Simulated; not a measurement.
## P4Ru (P2_1/c): S_P, q = −1

How does the lattice of P4Ru (P2_1/c) respond to S_P at charge −1, and which states lie at the filling edge? The model is a cell of 40 host atoms with 1 P taken out and 1 S put in.

Program: an electronic-structure code. Level of theory: plane-wave PAW DFT, PBEsol and LDA; relaxation and single points of a defect supercell at fixed charge in a uniform background. Results are calculated unless marked as measured.

## Step 1: Set-up

The cell holds 40 atoms: 31 P, 1 S and 8 Ru. Cell: a = 10.220 Å, b = 9.100 Å, c = 10.220 Å, α = 122.6°, β = 125.8°, γ = 85.8°. It derives from P4Ru (space group P2_1/c). Nearest the centre at fractional (0.722, 0.770, 0.740): S16 at 0.00 Å, P20 at 2.18 Å, P23 at 2.19 Å, Ru36 at 2.35 Å, Ru37 at 2.36 Å, P10 at 3.06 Å, P12 at 3.06 Å, P32 at 3.22 Å. The cell carries charge −1.

Known beforehand: the electronic dielectric constant, principal values (17.70, 18.71, 19.61), and the static one, principal values (21.50, 23.86, 24.71), computed on the host (DFPT, PBEsol).

The cell's shortest repeat is 9.1 Å.

## Step 2: Geometry, PBEsol

The atoms start from small random displacements. Forces are taken at the zone centre alone. The cell holds 1 electron more than the neutral one, with a uniform background that keeps it neutral on the whole.

Contents of qm1.relax/input.yaml:

```yaml
crystal:
  lattice:
    - [-5.82470185, 4.6579834, 6.98691031]
    - [3.49999302, -4.6579834, 6.99059165]
    - [5.82470185, 4.6579834, -6.98691031]
  atoms:
    - { symbol: P, position: [0.03016616, 0.01976749, 0.7980737] }
    - { symbol: P, position: [0.03016616, 0.51976749, 0.2980737] }
    - { symbol: P, position: [0.53016616, 0.01976749, 0.2980737] }
    - { symbol: P, position: [0.53016616, 0.51976749, 0.7980737] }
    - { symbol: P, position: [0.27830621, 0.23023251, 0.26039866] }
    - { symbol: P, position: [0.27830621, 0.73023251, 0.76039866] }
    - { symbol: P, position: [0.77830621, 0.23023251, 0.76039866] }
    - { symbol: P, position: [0.77830621, 0.73023251, 0.26039866] }
    - { symbol: P, position: [0.46983384, 0.48023251, 0.2019263] }
    - { symbol: P, position: [0.46983384, 0.98023251, 0.7019263] }
    - { symbol: P, position: [0.96983384, 0.48023251, 0.7019263] }
    - { symbol: P, position: [0.96983384, 0.98023251, 0.2019263] }
    - { symbol: P, position: [0.22169379, 0.26976749, 0.73960134] }
    - { symbol: P, position: [0.22169379, 0.76976749, 0.23960134] }
    - { symbol: P, position: [0.72169379, 0.26976749, 0.23960134] }
    - { symbol: P, position: [0.72169379, 0.76976749, 0.73960134] }
    - { symbol: P, position: [0.13012767, 0.26726427, 0.48503912] }
    - { symbol: P, position: [0.13012767, 0.76726427, 0.98503912] }
    - { symbol: P, position: [0.63012767, 0.26726427, 0.98503912] }
    - { symbol: P, position: [0.63012767, 0.76726427, 0.48503912] }
    - { symbol: P, position: [0.21777485, 0.48273573, 0.1128634] }
    - { symbol: P, position: [0.21777485, 0.98273573, 0.6128634] }
    - { symbol: P, position: [0.71777485, 0.48273573, 0.6128634] }
    - { symbol: P, position: [0.71777485, 0.98273573, 0.1128634] }
    - { symbol: P, position: [0.36987233, 0.23273573, 0.51496088] }
    - { symbol: P, position: [0.36987233, 0.73273573, 0.01496088] }
    - { symbol: P, position: [0.86987233, 0.23273573, 0.01496088] }
    - { symbol: P, position: [0.86987233, 0.73273573, 0.51496088] }
    - { symbol: P, position: [0.28222515, 0.01726427, 0.8871366] }
    - { symbol: P, position: [0.28222515, 0.51726427, 0.3871366] }
    - { symbol: P, position: [0.78222515, 0.01726427, 0.3871366] }
    - { symbol: P, position: [0.78222515, 0.51726427, 0.8871366] }
    - { symbol: Ru, position: [0.0, 0.25, 0.75] }
    - { symbol: Ru, position: [0.0, 0.75, 0.25] }
    - { symbol: Ru, position: [0.5, 0.25, 0.25] }
    - { symbol: Ru, position: [0.5, 0.75, 0.75] }
    - { symbol: Ru, position: [0.0, 0.0, 0.0] }
    - { symbol: Ru, position: [0.0, 0.5, 0.5] }
    - { symbol: Ru, position: [0.5, 0.0, 0.5] }
    - { symbol: Ru, position: [0.5, 0.5, 0.0] }
  supercell: [1, 1, 1]
  defects: [{ substitution: { at: 15, symbol: S } }]
total_charge: -1
basis:
  ecutwfc: 420
  xc_grid: 2
hamiltonian:
  xc: pbesol
kpoints:
  mp_grid: { grid: [1, 1, 1] }
scf:
  occupations: { method: fixed }
  max_iter: 100
output:
  forces: true
  charged_corrections:
    epsilon: [[18.16, 0.0, 0.5], [0.0, 19.61, 0.0], [0.5, 0.0, 18.25]]
    static_epsilon: [[23.64, 0.0, 0.68], [0.0, 24.71, 0.0], [0.68, 0.0, 21.72]]
relax:
  f_tol: 0.01
  max_steps: 80
  random_displacement: { seed: 6643 }
checkpoint:
  write: "../qm1.relax.run"
  compress: false
  write_wavefunctions: true
  write_every: 100000
```

On the command line:

```sh
dft run input.yaml --threads 2 --pin off --max-ram 3768MiB --backend cpu --events-out ev --progress --plain --runs-dir out
```

Numbers of over 12 decimals in the logs are rounded to 6 here.

The program printed:

```text
[... repeated set-up lines and file paths are left out, and long positions are rounded to six places ...]
Engine: dft, aarch64-unknown-linux-gnu
Pseudopotentials: kind: paw
Pseudopotential: P, paw, valence charge 5, recommended cutoff 420 eV (normal), P.paw
Pseudopotential: S, paw, valence charge 6, recommended cutoff 420 eV (normal), S.paw
Pseudopotential: Ru, paw, valence charge 16, recommended cutoff 420 eV (normal), Ru.paw
Functional definition: PBEsol
  exchange = pbesol_x
  correlation = pbesol_c
Crystal: 40 atoms, lattice volume = 607.143 Å³
Basis set: ecut = 420 eV, 11855 PW (Γ), exchange–correlation on 144×128×144 points (8 copies of the dense FFT grid, shifted against one another)
Bands: 185, of which v1, the nominal top of the filled ones, is band 145 counted from 1 (144 counted from 0)
Symmetry: 1 space group operations
k-points: 1
Non-local potential: P, projectors of the file, l = 0: 2, l = 1: 2, l = 2: 2
Non-local potential: S, projectors of the file, l = 0: 2, l = 1: 2, l = 2: 2
Non-local potential: Ru, projectors of the file, l = 0: 3, l = 1: 2, l = 2: 2, l = 3: 1
PAW form: soft (Blöchl's): semilocal exchange-correlation on the pseudo side does not see the compensation charge
PAW frozen core: P, regenerated for the run's functional, and the local potential with it (the file was generated under x = pbe(κ = 0.804, μ = 0.219515), c = pbe(β = 0.066725))
PAW frozen core: S, regenerated for the run's functional, and the local potential with it (the file was generated under x = pbe(κ = 0.804, μ = 0.219515), c = pbe(β = 0.066725))
PAW frozen core: Ru, regenerated for the run's functional, and the local potential with it (the file was generated under x = pbe(κ = 0.804, μ = 0.219515), c = pbe(β = 0.066725))
PAW one-centre angular grid: P, 110 points (default); XC on 64 Gauss nodes
PAW one-centre angular grid: S, 110 points (default); XC on 64 Gauss nodes
PAW one-centre angular grid: Ru, 590 points (default); XC on 64 Gauss nodes
Initial density: superposition of atomic densities (neutral atoms scaled as one to the charged cell's electrons: chi_scale 0, normalization atom), corrected by the library's trained network
Initial wavefunctions: pseudopotential atomic-orbital guess
Functional: x = pbesol(κ = 0.804, μ = 0.123457), c = pbesol(β = 0.046)
SCF iter   1: F=—  HF=-70363.035953 eV  |F-HF|=—  |Δ(HF+E_count)|=         —  Δρ=2.24e-2  dr2=5.09e0  ethr=1.77e-3  ⟨swp⟩=6.0  Hψ=685  notcnv=0  defer=36
preconditioner: auto → Resta (q_TF=auto, 2.412 Å⁻¹)  ε∞=8.0  [insulator: Δε(μ)=0.403 eV  Ē_g=8.548 eV  n_scr=138 (ndim 8)  ℏωp=22.7 eV  f_vac=0.000  ε∞_Penn≈8.0]
SCF iter   2: F=—  HF=-70362.421173 eV  |F-HF|=—  |Δ(HF+E_count)|=   6.15e-1  Δρ=1.29e-2  dr2=1.58e0  ethr=1.75e-3  ⟨swp⟩=3.0  Hψ=259  notcnv=0  defer=37
SCF iter   3: F=—  HF=-70362.250828 eV  |F-HF|=—  |Δ(HF+E_count)|=   1.70e-1  Δρ=4.44e-3  dr2=1.21e-1  ethr=5.45e-4  ⟨swp⟩=2.0  Hψ=222  notcnv=0  defer=37
SCF iter   4: F=—  HF=-70362.236767 eV  |F-HF|=—  |Δ(HF+E_count)|=   1.41e-2  Δρ=2.86e-3  dr2=9.45e-2  ethr=4.16e-5  ⟨swp⟩=3.0  Hψ=296  notcnv=0  defer=38
SCF iter   5: F=—  HF=-70362.226805 eV  |F-HF|=—  |Δ(HF+E_count)|=   9.96e-3  Δρ=8.12e-4  dr2=6.15e-3  ethr=3.26e-5  ⟨swp⟩=3.0  Hψ=216  notcnv=0  defer=38
SCF iter   6: F=—  HF=-70362.226186 eV  |F-HF|=—  |Δ(HF+E_count)|=   6.19e-4  Δρ=3.98e-4  dr2=1.06e-3  ethr=2.12e-6  ⟨swp⟩=2.0  Hψ=340  notcnv=0  defer=38
SCF iter   7: F=—  HF=-70362.226889 eV  |F-HF|=—  |Δ(HF+E_count)|=   7.03e-4  Δρ=4.07e-4  dr2=2.11e-3  ethr=3.65e-7  ⟨swp⟩=2.0  Hψ=282  notcnv=0  defer=38
SCF iter   8: F=—  HF=-70362.226697 eV  |F-HF|=—  |Δ(HF+E_count)|=   1.93e-4  Δρ=9.32e-5  dr2=8.61e-5  ethr=3.65e-7  ⟨swp⟩=2.0  Hψ=217  notcnv=0  defer=38
SCF iter   9: F=—  HF=-70362.226691 eV  |F-HF|=—  |Δ(HF+E_count)|=   6.23e-6  Δρ=3.80e-5  dr2=1.43e-5  ethr=2.97e-8  ⟨swp⟩=2.0  Hψ=211  notcnv=0  defer=38
SCF iter  10: F=—  HF=-70362.226691 eV  |F-HF|=—  |Δ(HF+E_count)|=   1.20e-7  Δρ=3.39e-5  dr2=1.49e-5  ethr=4.92e-9  ⟨swp⟩=2.0  Hψ=293  notcnv=0  defer=38
SCF iter  11: F=-70362.226689 eV  HF=-70362.226689 eV  |F-HF|=7.10e-8  |Δ(HF+E_count)|=   1.43e-6  Δρ=4.84e-6  dr2=1.48e-7  ethr=8.62e-10  ⟨swp⟩=3.0  Hψ=624  notcnv=0
SCF 1 converged in 11 iterations: F = -70362.226689 eV  dr2 = 1.48e-7
  greatest PAW one-centre occupation: 0.999 electrons in one spin orbital (limit 2), on the Ru atom at site 36 (counted from 0), in its partial waves of l = 0
relax step   1: F+E_penalty+E_count = -70362.22668921 eV  Δ(F+E_penalty+E_count) = +0.000e0 eV  max|allowed force component| = 1.886e0 eV/Å  Δτ_max = 0.0000 Å  (11 SCF iters, dr2 threshold 2.50e-6 eV, accepted)
[... the SCF cycles and remarks between the steps are left out from here to the last step ...]
relax step   2: F+E_penalty+E_count = -70363.54976678 eV  Δ(F+E_penalty+E_count) = -1.323e0 eV  max|allowed force component| = 7.689e-1 eV/Å  Δτ_max = 0.1305 Å  (7 SCF iters, dr2 threshold 1.00e-4 eV, accepted)
relax step   3: F+E_penalty+E_count = -70363.82126418 eV  Δ(F+E_penalty+E_count) = -2.715e-1 eV  max|allowed force component| = 4.504e-1 eV/Å  Δτ_max = 0.0942 Å  (7 SCF iters, dr2 threshold 3.70e-5 eV, accepted)
relax step   4: F+E_penalty+E_count = -70363.81279096 eV  Δ(F+E_penalty+E_count) = +8.473e-3 eV  max|allowed force component| = 3.816e-1 eV/Å  Δτ_max = 0.0776 Å  (8 SCF iters, dr2 threshold 3.37e-5 eV, rejected (line search))
relax step   5: F+E_penalty+E_count = -70363.86921475 eV  Δ(F+E_penalty+E_count) = -4.795e-2 eV  max|allowed force component| = 6.915e-2 eV/Å  Δτ_max = 0.0388 Å  (10 SCF iters, accepted)
relax step   6: F+E_penalty+E_count = -70363.87288111 eV  Δ(F+E_penalty+E_count) = -3.666e-3 eV  max|allowed force component| = 4.121e-2 eV/Å  Δτ_max = 0.0127 Å  (8 SCF iters, dr2 threshold 2.99e-7 eV, accepted)
relax step   7: F+E_penalty+E_count = -70363.83850027 eV  Δ(F+E_penalty+E_count) = +3.438e-2 eV  max|allowed force component| = 2.843e-1 eV/Å  Δτ_max = 0.0499 Å  (11 SCF iters, dr2 threshold 1.06e-7 eV, rejected (line search))
relax step   8: F+E_penalty+E_count = -70363.87428588 eV  Δ(F+E_penalty+E_count) = -1.405e-3 eV  max|allowed force component| = 1.808e-2 eV/Å  Δτ_max = 0.0104 Å  (11 SCF iters, accepted)
relax step   9: F+E_penalty+E_count = -70363.87475445 eV  Δ(F+E_penalty+E_count) = -4.686e-4 eV  max|allowed force component| = 2.006e-2 eV/Å  Δτ_max = 0.0063 Å  (8 SCF iters, accepted)
relax step  10: F+E_penalty+E_count = -70363.87543294 eV  Δ(F+E_penalty+E_count) = -6.785e-4 eV  max|allowed force component| = 2.888e-2 eV/Å  Δτ_max = 0.0114 Å  (8 SCF iters, accepted)
[...]
SCF iter   4: F=—  HF=-70363.877246 eV  |F-HF|=—  |Δ(HF+E_count)|=   3.48e-6  Δρ=9.40e-6  dr2=6.17e-7  ethr=1.13e-8  ⟨swp⟩=2.0  Hψ=210  notcnv=0  defer=38
SCF iter   5: F=—  HF=-70363.877246 eV  |F-HF|=—  |Δ(HF+E_count)|=   1.42e-8  Δρ=6.66e-6  dr2=4.95e-7  ethr=2.13e-10  ⟨swp⟩=3.0  Hψ=289  notcnv=0  defer=38
SCF iter   6: F=-70363.877246 eV  HF=-70363.877246 eV  |F-HF|=2.70e-8  |Δ(HF+E_count)|=   5.00e-8  Δρ=2.34e-6  dr2=4.43e-8  ethr=3.45e-11  ⟨swp⟩=3.0  Hψ=639  notcnv=0
SCF 15 converged in 6 iterations: F = -70363.877246 eV  dr2 = 4.43e-8
relax step  15: F+E_penalty+E_count = -70363.87724582 eV  Δ(F+E_penalty+E_count) = -1.233e-4 eV  max|allowed force component| = 3.438e-3 eV/Å  Δτ_max = 0.0017 Å  (6 SCF iters, accepted)
NSCF: frozen V_eff on 1 k-points
the band table was solved once a step of the walk had ended and its energy, with any forces and stress, was formed, with the checks that follow a solve (891 applications of the Hamiltonian). They found nothing against the state; [...]
SCF converged after 6 iterations
Free energy (F): -70363.877246 eV
Harris-Foulkes:  -70363.877246 eV  (|F-HF|=2.70e-8)
Internal energy: -70363.877246 eV  (E = F + TS)
E sigma→0 (E₀):  -70363.877246 eV
Fermi energy:    12.364225 eV
--- Per-component energies (eV) ---
  E_band       = -982.476155
  E_kinetic    = 6501.895499
  E_local      = -19279.273729  (includes V_loc(G=0)·N_el)
  E_nonlocal   = 3835.859488
  E_hartree    = 6964.465860
  E_xc         = -3553.482853
  E_vxc        = -3945.071083  (∫ρ·V_xc dr)
  E_paw        = -44960.598004  (= ΣΔE_a)
  E_vpaw       = -2024.813961  (= ΣTr[D̂ρ^β])
  E_aug_tail   = -0.001468  (compensation charges beyond the density's cutoff)
  E_ewald      = -19876.259333
  E_core_change = 3.517295  (= ΣΔE_core)
  E_smearing   = -0.000000  (= −TS)
  E_closure    = 0.000000  (closes the sum)
  E_deformation_potential = -18.358988  (in the stress; not in F)
  Σ components = -70363.877246   (vs F -70363.877246, Δ=0.00e0)
--- Forces (eV/Å), atoms counted from 1 ---
  atom   1  P     -0.00033458    -0.00058383     0.00184899
  atom   2  P      0.00184853     0.00113068     0.00011976
  atom   3  P      0.00017027    -0.00049758     0.00036133
  atom   4  P      0.00243972    -0.00109852     0.00048368
  atom   5  P      0.00163747     0.00127755     0.00162920
  atom   6  P     -0.00076965     0.00095603    -0.00015433
  atom   7  P     -0.00256878    -0.00171437     0.00068905
  atom   8  P     -0.00071064    -0.00068611    -0.00061389
  atom   9  P      0.00050501    -0.00037093     0.00059788
  atom  10  P      0.00132812    -0.00136933    -0.00120362
  atom  11  P     -0.00284149    -0.00198531     0.00195618
  atom  12  P     -0.00054031     0.00215671    -0.00008486
  atom  13  P      0.00169683    -0.00018714    -0.00089781
  atom  14  P      0.00283418     0.00151528    -0.00018859
  atom  15  P      0.00343835     0.00300042    -0.00047327
  atom  16  S     -0.00086635    -0.00092471     0.00043662
  atom  17  P      0.00003774     0.00003034    -0.00094233
  atom  18  P     -0.00127299     0.00074448    -0.00242946
  atom  19  P     -0.00141194     0.00093880    -0.00221160
  atom  20  P     -0.00091168     0.00267503    -0.00106998
  atom  21  P     -0.00149997    -0.00024798     0.00073460
  atom  22  P     -0.00110014    -0.00134240    -0.00032652
  atom  23  P     -0.00010491     0.00147336    -0.00178088
  atom  24  P     -0.00041524     0.00100001    -0.00171069
  atom  25  P     -0.00037233     0.00002105     0.00064344
  atom  26  P     -0.00062315    -0.00136986     0.00185515
  atom  27  P      0.00144853    -0.00091814     0.00227017
  atom  28  P     -0.00120424    -0.00138510     0.00032084
  atom  29  P     -0.00063505    -0.00024748    -0.00031126
  atom  30  P     -0.00048563     0.00049654    -0.00101483
  atom  31  P      0.00157579    -0.00096760     0.00175997
  atom  32  P     -0.00085039    -0.00075207    -0.00026013
  atom  33  Ru     0.00303514    -0.00019404    -0.00104913
  atom  34  Ru     0.00109452    -0.00214814    -0.00266932
  atom  35  Ru    -0.00260414    -0.00025361    -0.00048810
  atom  36  Ru    -0.00022885    -0.00074576     0.00111387
  atom  37  Ru     0.00094467    -0.00094588     0.00149600
  atom  38  Ru     0.00027309     0.00076736     0.00057110
  atom  39  Ru    -0.00023222     0.00198576     0.00130781
  atom  40  Ru    -0.00170789     0.00077908    -0.00029739
  max |Σ_I F_I| component: 1.77e-5 eV/Å
--- Charged-cell corrections in eV (Makov–Payne, q = -1.000 e, ε = [[23.640, 0.000, 0.680], [0.000, 24.710, 0.000], [0.680, 0.000, 21.720]]) ---
  F (periodic)     = -70363.877246  (uncorrected; the corrections below are reported, never added to it)
  E_corr1          = +0.104958  (monopole, q²α_M/2ε̄L, of the cell on which ε is isotropic)
  F Makov-Payne    = -70363.772288  (F + E_corr1; no measured alignment; for a localised charge, not one spread in a band: unchecked)
  no potential alignment in this run, which stands beside a crystal: run the host's input off dft write-host-input, and read the two finished runs by dft place-levels (neither reads a slab, a wire or a sheet, whose cell leaves a vacuum)
--- Band table (eV) ---
  k-point 0: bands = ["-60.4024", "-60.3924", "-60.3821", "-60.3269", [... 177 left out ...] "16.2243", "16.2814", "16.4047", "16.4206"]
--- Relaxed structure (15 steps of the walk, 12 accepted, 0 SCFs on fresh bases) ---
  F+E_penalty+E_count = -70363.87724582 eV   max|allowed force component| = 3.438e-3 eV/Å
  atoms:
    - { symbol: P, position: [0.033970, 0.017134, 0.797743] }
    - { symbol: P, position: [0.036236, 0.521916, 0.301690] }
    - { symbol: P, position: [0.534272, 0.020414, 0.301230] }
    - { symbol: P, position: [0.534459, 0.521658, 0.800691] }
    - { symbol: P, position: [0.276085, 0.229262, 0.261183] }
    - { symbol: P, position: [0.286010, 0.729748, 0.766231] }
    - { symbol: P, position: [0.777590, 0.231750, 0.764802] }
    - { symbol: P, position: [0.783916, 0.727399, 0.270039] }
    - { symbol: P, position: [0.469894, 0.484930, 0.206403] }
    - { symbol: P, position: [0.463318, 0.979146, 0.698686] }
    - { symbol: P, position: [0.972663, 0.482975, 0.704747] }
    - { symbol: P, position: [0.962378, 0.975274, 0.195972] }
    - { symbol: P, position: [0.222856, 0.268270, 0.738340] }
    - { symbol: P, position: [0.217956, 0.772846, 0.235486] }
    - { symbol: P, position: [0.725674, 0.270173, 0.240299] }
    - { symbol: S, position: [0.715776, 0.767997, 0.724777] }
    - { symbol: P, position: [0.126330, 0.260859, 0.479225] }
    - { symbol: P, position: [0.127733, 0.770015, 0.981274] }
    - { symbol: P, position: [0.625864, 0.263764, 0.980963] }
    - { symbol: P, position: [0.626366, 0.776192, 0.472547] }
    - { symbol: P, position: [0.216380, 0.488570, 0.111864] }
    - { symbol: P, position: [0.211947, 0.980341, 0.611124] }
    - { symbol: P, position: [0.718365, 0.485819, 0.608217] }
    - { symbol: P, position: [0.712498, 0.981896, 0.112225] }
    - { symbol: P, position: [0.371491, 0.235282, 0.519549] }
    - { symbol: P, position: [0.378801, 0.734619, 0.023113] }
    - { symbol: P, position: [0.872872, 0.236681, 0.021836] }
    - { symbol: P, position: [0.881413, 0.727513, 0.526245] }
    - { symbol: P, position: [0.287851, 0.014346, 0.891359] }
    - { symbol: P, position: [0.285579, 0.516872, 0.386575] }
    - { symbol: P, position: [0.786768, 0.010789, 0.393992] }
    - { symbol: P, position: [0.786386, 0.518761, 0.889786] }
    - { symbol: Ru, position: [0.001402, 0.250351, 0.752798] }
    - { symbol: Ru, position: [-0.000454, 0.748285, 0.247980] }
    - { symbol: Ru, position: [0.502736, 0.254847, 0.256527] }
    - { symbol: Ru, position: [0.499467, 0.750315, 0.748910] }
    - { symbol: Ru, position: [-0.002976, 0.001181, -0.001241] }
    - { symbol: Ru, position: [0.011965, 0.497647, 0.503837] }
    - { symbol: Ru, position: [0.493052, 0.001466, 0.499587] }
    - { symbol: Ru, position: [0.504705, 0.499197, 0.002337] }
```

Run time: 98 s. Hardware: 2 threads of Arm Neoverse V2, shared host; peak memory 0.74 GiB; 2.7 min of CPU time.

(Part 1 of 2 ends here.)

[Logs are printed without paths, hosts, clocks, repeated set-up lines and the standing remarks that a program may print on its own settings, such as how far it seeks lower states.]

[Hosts, paths, dates, database ids (printed as entryN), source tags and the programs' standing remarks are cut or masked in the printed files.]

[A defect's name tells the site on which it was built; relaxed atoms can leave that site.]

[For some hosts the program warned that the k-mesh of the response run may be too coarse for force constants and the static dielectric constant; such warnings are not shown here.]
